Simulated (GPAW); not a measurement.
# Rise of the electronic dielectric function of rock-salt NaI from a bootstrap exchange-correlation kernel

## What is wanted

An optical design with NaI needs its refractive index in the transparent range. The random-phase approximation (RPA) leaves out the attraction between the excited electron and its hole, and so tends to give too small a dielectric function there. This memo estimates how much a long-range kernel, −α/q², adds at zero frequency and at one photon energy below the absorption edge.

"Zero frequency" here means electrons responding with the ions held fixed. NaI is ionic, and its true static constant also contains a large lattice part, which is not meant.

## The model

Let χ̄ be the density response without the long-range Coulomb term v₀ = 4π/q², χ₀ the response of independent particles, and v̄ the rest of the Coulomb interaction. Then

χ̄ = χ₀ + χ₀(v̄ + f_xc)χ̄,  ε = 1 − v₀χ̄₀₀

The first approximation is to let f_xc = −α/q² act only on the head, the element with both reciprocal-lattice vectors zero. For that element the Dyson equation then gives exactly

1/χ̄₀₀ = 1/χ̄₀₀(RPA) − f_xc

and, since χ̄₀₀(RPA) = −(ε_RPA − 1)q²/4π,

ε − 1 = (ε_RPA − 1) / [1 − (α/4π)(ε_RPA − 1)]

In these units α is a pure number. The bootstrap condition, f_xc = ε⁻¹(0)/χ₀(0), is an assumption that fixes it without a fit:

α = 4π / [ε(0)(ε_IP(0) − 1)]

where ε_IP, written ε₀ in the tables of results, is the independent-particle constant, without local fields. With x = ε_RPA(0) − 1 and x₀ = ε_IP(0) − 1, the two relations combine into

x₀ε² − (x + x₀ + xx₀)ε + x = 0

If ε_IP is replaced by ε_RPA, this shortens to (ε − 1)² = εx. The second approximation is to use the same static α at finite photon energy.

## Inputs

| quantity | symbol | value | unit | origin |
| --- | --- | --- | --- | --- |
| origin of the cell | cell | measured (diffraction) | – | structure |
| k-point mesh of the calculation | k | 14×14×14 | – | setting of the run |
| cutoff for local fields | E_LF | 60 | eV | setting of the run |
| Lorentzian broadening of the spectrum | η | 0.1 | eV | setting of the run |
| least direct gap on the mesh, scissors shift included | E_g^dir | 4.345 | eV | computed [1] |
| scissors shift in both calculations | Δ | 1 | eV | chosen condition |
| static RPA dielectric constant with local fields | ε_RPA(0) | 2.937 | – | computed [2] |
| photon energy below the edge | E_b | 3.031 | eV | chosen condition |
| RPA ε₁ there | ε_RPA(E_b) | 3.305 | – | computed [2] |
| static constant without local fields (independent particles) | ε_IP(0) | 3.503 | – | computed [2] |

[1] Computed: GPAW 26.7.0, DFT, LDA, plane-wave PAW (GPAW data sets), scalar-relativistic, bands on a dense mesh at fixed density.

[2] Computed: GPAW 26.7.0, DFT, LDA, plane-wave PAW (GPAW data sets), scalar-relativistic, linear-response TDDFT, optical limit.

The starting structures of one or more of the runs came from the Crystallography Open Database.

## Working at zero frequency

The two susceptibilities are

x = 2.937 − 1 = 1.937

x₀ = 3.503 − 1 = 2.503

The shortened condition gives a first value:

ε⁽¹⁾(0) = 1 + x/2 + √(x²/4 + x) = 1 + 1.937/2 + √2.875 = 1 + 1.937/2 + 1.696 = 3.664

Keeping ε_IP requires the full quadratic, whose linear coefficient is

b = x + x₀ + xx₀ = 1.937 + 2.503 + 1.937 × 2.503 = 9.288

Its larger root is

ε(0) = [b + √(b² − 4xx₀)] / (2x₀) = [9.288 + √66.87] / (2 × 2.503) = (9.288 + 8.178) / (2 × 2.503) = 3.489

The other root lies below 1 and is not a possible static constant for this crystal. The rise over the RPA is

δε = 3.489 − 2.937 = 0.552

and the kernel strength is

α = 4π / (3.489 × 2.503) = 1.44

## Working below the edge

At 3.031 eV the crystal is transparent in the calculation apart from the artificial broadening, so the real part of ε_RPA may be used alone:

α(ε_RPA − 1)/4π = 1.44 × (3.305 − 1)/4π = 0.2641

ε(E_b) = 1 + (3.305 − 1)/(1 − 0.2641) = 1 + 2.305/0.7359 = 4.132

The rise is 4.132 − 3.305, or about 0.83. With negligible absorption the refractive index is

n(E_b) = √4.132 = 2.033

A bound exciton would appear where the denominator vanishes, which requires

ε_c = 1 + 4π/α = 1 + 4π/1.44 = 9.73

The RPA value at 3.031 eV is far below this.

| step | symbol | value | unit |
| --- | --- | --- | --- |
| static RPA susceptibility | x | 1.937 | – |
| independent-particle susceptibility | x_0 | 2.503 | – |
| static constant, bootstrap with ε₀ ≈ ε_RPA | ε^(1)(0) | 3.664 | – |
| linear coefficient of the quadratic | b | 9.288 | – |
| static constant, bootstrap with ε₀ kept | ε(0) | 3.489 | – |
| strength of the kernel | α | 1.44 | – |
| rise over the RPA | δε | 0.552 | – |
| ε₁ at the chosen energy with the kernel | ε(E_b) | 4.132 | – |
| refractive index there | n(E_b) | 2.033 | – |
| RPA ε₁ needed for a bound exciton | ε_c | 9.73 | – |

| quantity | by hand | reference | unit | hand value less reference |
| --- | --- | --- | --- | --- |
| static constant, against the full matrix solution with the kernel on all reciprocal-lattice vectors | 3.489 | 3.542 (a) | – | −0.053 (−1.5 %) |
| static constant with ε₀ ≈ ε_RPA, same reference | 3.664 | 3.542 (a) | – | +0.12 (+3.4 %) |
| rise over the RPA | 0.552 | 0.605 (a) | – | −0.053 (−8.8 %) |
| ε₁ below the edge | 4.132 | 4.201 (a) | – | −0.069 (−1.6 %) |

(a) Full calculation, as in [2].

## The answer and its doubt

The closed form raises the dielectric function by 0.552 at zero frequency, about a fifth of the RPA value, and by about 0.83 at 3.031 eV, about a quarter. The reference solves the same kernel as a full matrix, and its rises are 0.605 and, from 4.201 − 3.305, about 0.90. These are the better figures for this kernel. The comparison tests the restriction to the head, not the kernel's truth for NaI.

The rise is the fair measure, because both calculations share the RPA part. At zero frequency it is 8.8 % too small. The sign can be argued: local fields lower the constant from 3.503 to 2.937, and the full kernel weakens them, which the closed form does not allow for. The miss of 0.053 is only about a tenth of that lowering, so a modest weakening is enough to account for it.

The choice of denominator matters more. Replacing ε_IP by ε_RPA makes α larger and overshoots the reference by 0.12, because local fields are strong in this crystal.

The band gap is a larger doubt for the absolute constant. LDA gaps of ionic halides are commonly too small by a few eV, so the chosen shift of 1 eV is probably insufficient and ε_RPA probably higher than the RPA would give with the true gap. Dividing the quadratic by x₀ε shows what this does to the rise:

ε − ε_RPA = (x/x₀)(1 − 1/ε)

If x and x₀ were both lowered by a fifth, ε(0) would fall by about 0.4, but the rise by only about 0.03. At zero frequency the increment is therefore much less sensitive to a gap error than the constant it is added to.

Below the edge, an error in ε_RPA is magnified about 1.8 times at fixed α. The result there belongs to a photon energy of about 0.7 of the computed gap; in a real crystal with a wider gap, the index at 3.031 eV should be lower.

## What would do better

A quasiparticle calculation of the gap, with the spin-orbit coupling that is strong in iodine, would repair the baseline. Solving the Bethe–Salpeter equation on those bands would test the kernel itself. For design, the direct course is to measure the refractive index on a dry, freshly prepared surface, since NaI takes up water from the air.

## Range of validity

- **Photon energy and coupling:** the formula serves above the lattice vibrations and well below the edge, while α(ε_RPA − 1)/4π stays well under 1. NaI has a strong exciton below its gap, and one static α cannot give a series of bound states; near the edge the Bethe–Salpeter equation takes over.
- **Temperature:** the ions are fixed. Heating shifts the gap and gives the edge an absorption tail, so electron-phonon coupling must be added there.
- **Size:** the crystal must be bulk-like. In very thin layers or small particles the Coulomb interaction is no longer 4π/q², and confinement changes the states.
- **Doping:** the crystal must be insulating. Free carriers add a Drude response and screen the long-range kernel; dilute activator ions add their own absorption lines.

Measured cost of this study's runs, whether or not they are used above (GPAW, LDA, NaI, 2 atoms, cutoff 450 eV), all on 1 thread of Arm Neoverse V1, shared host:

| run | k-mesh | local-field cutoff | runs | wall time |
| --- | --- | --- | --- | --- |
| SCF | 6×6×6 | – | 1 | 5.8 s |
| states at fixed density | 14×14×14 | – | 1 | 3.1 min |
| dielectric function | 14×14×14 | 60 eV | 2 | 23 to 24 s each |

Each time is that of one step. Some steps read the files of earlier runs, which need not all be listed here.
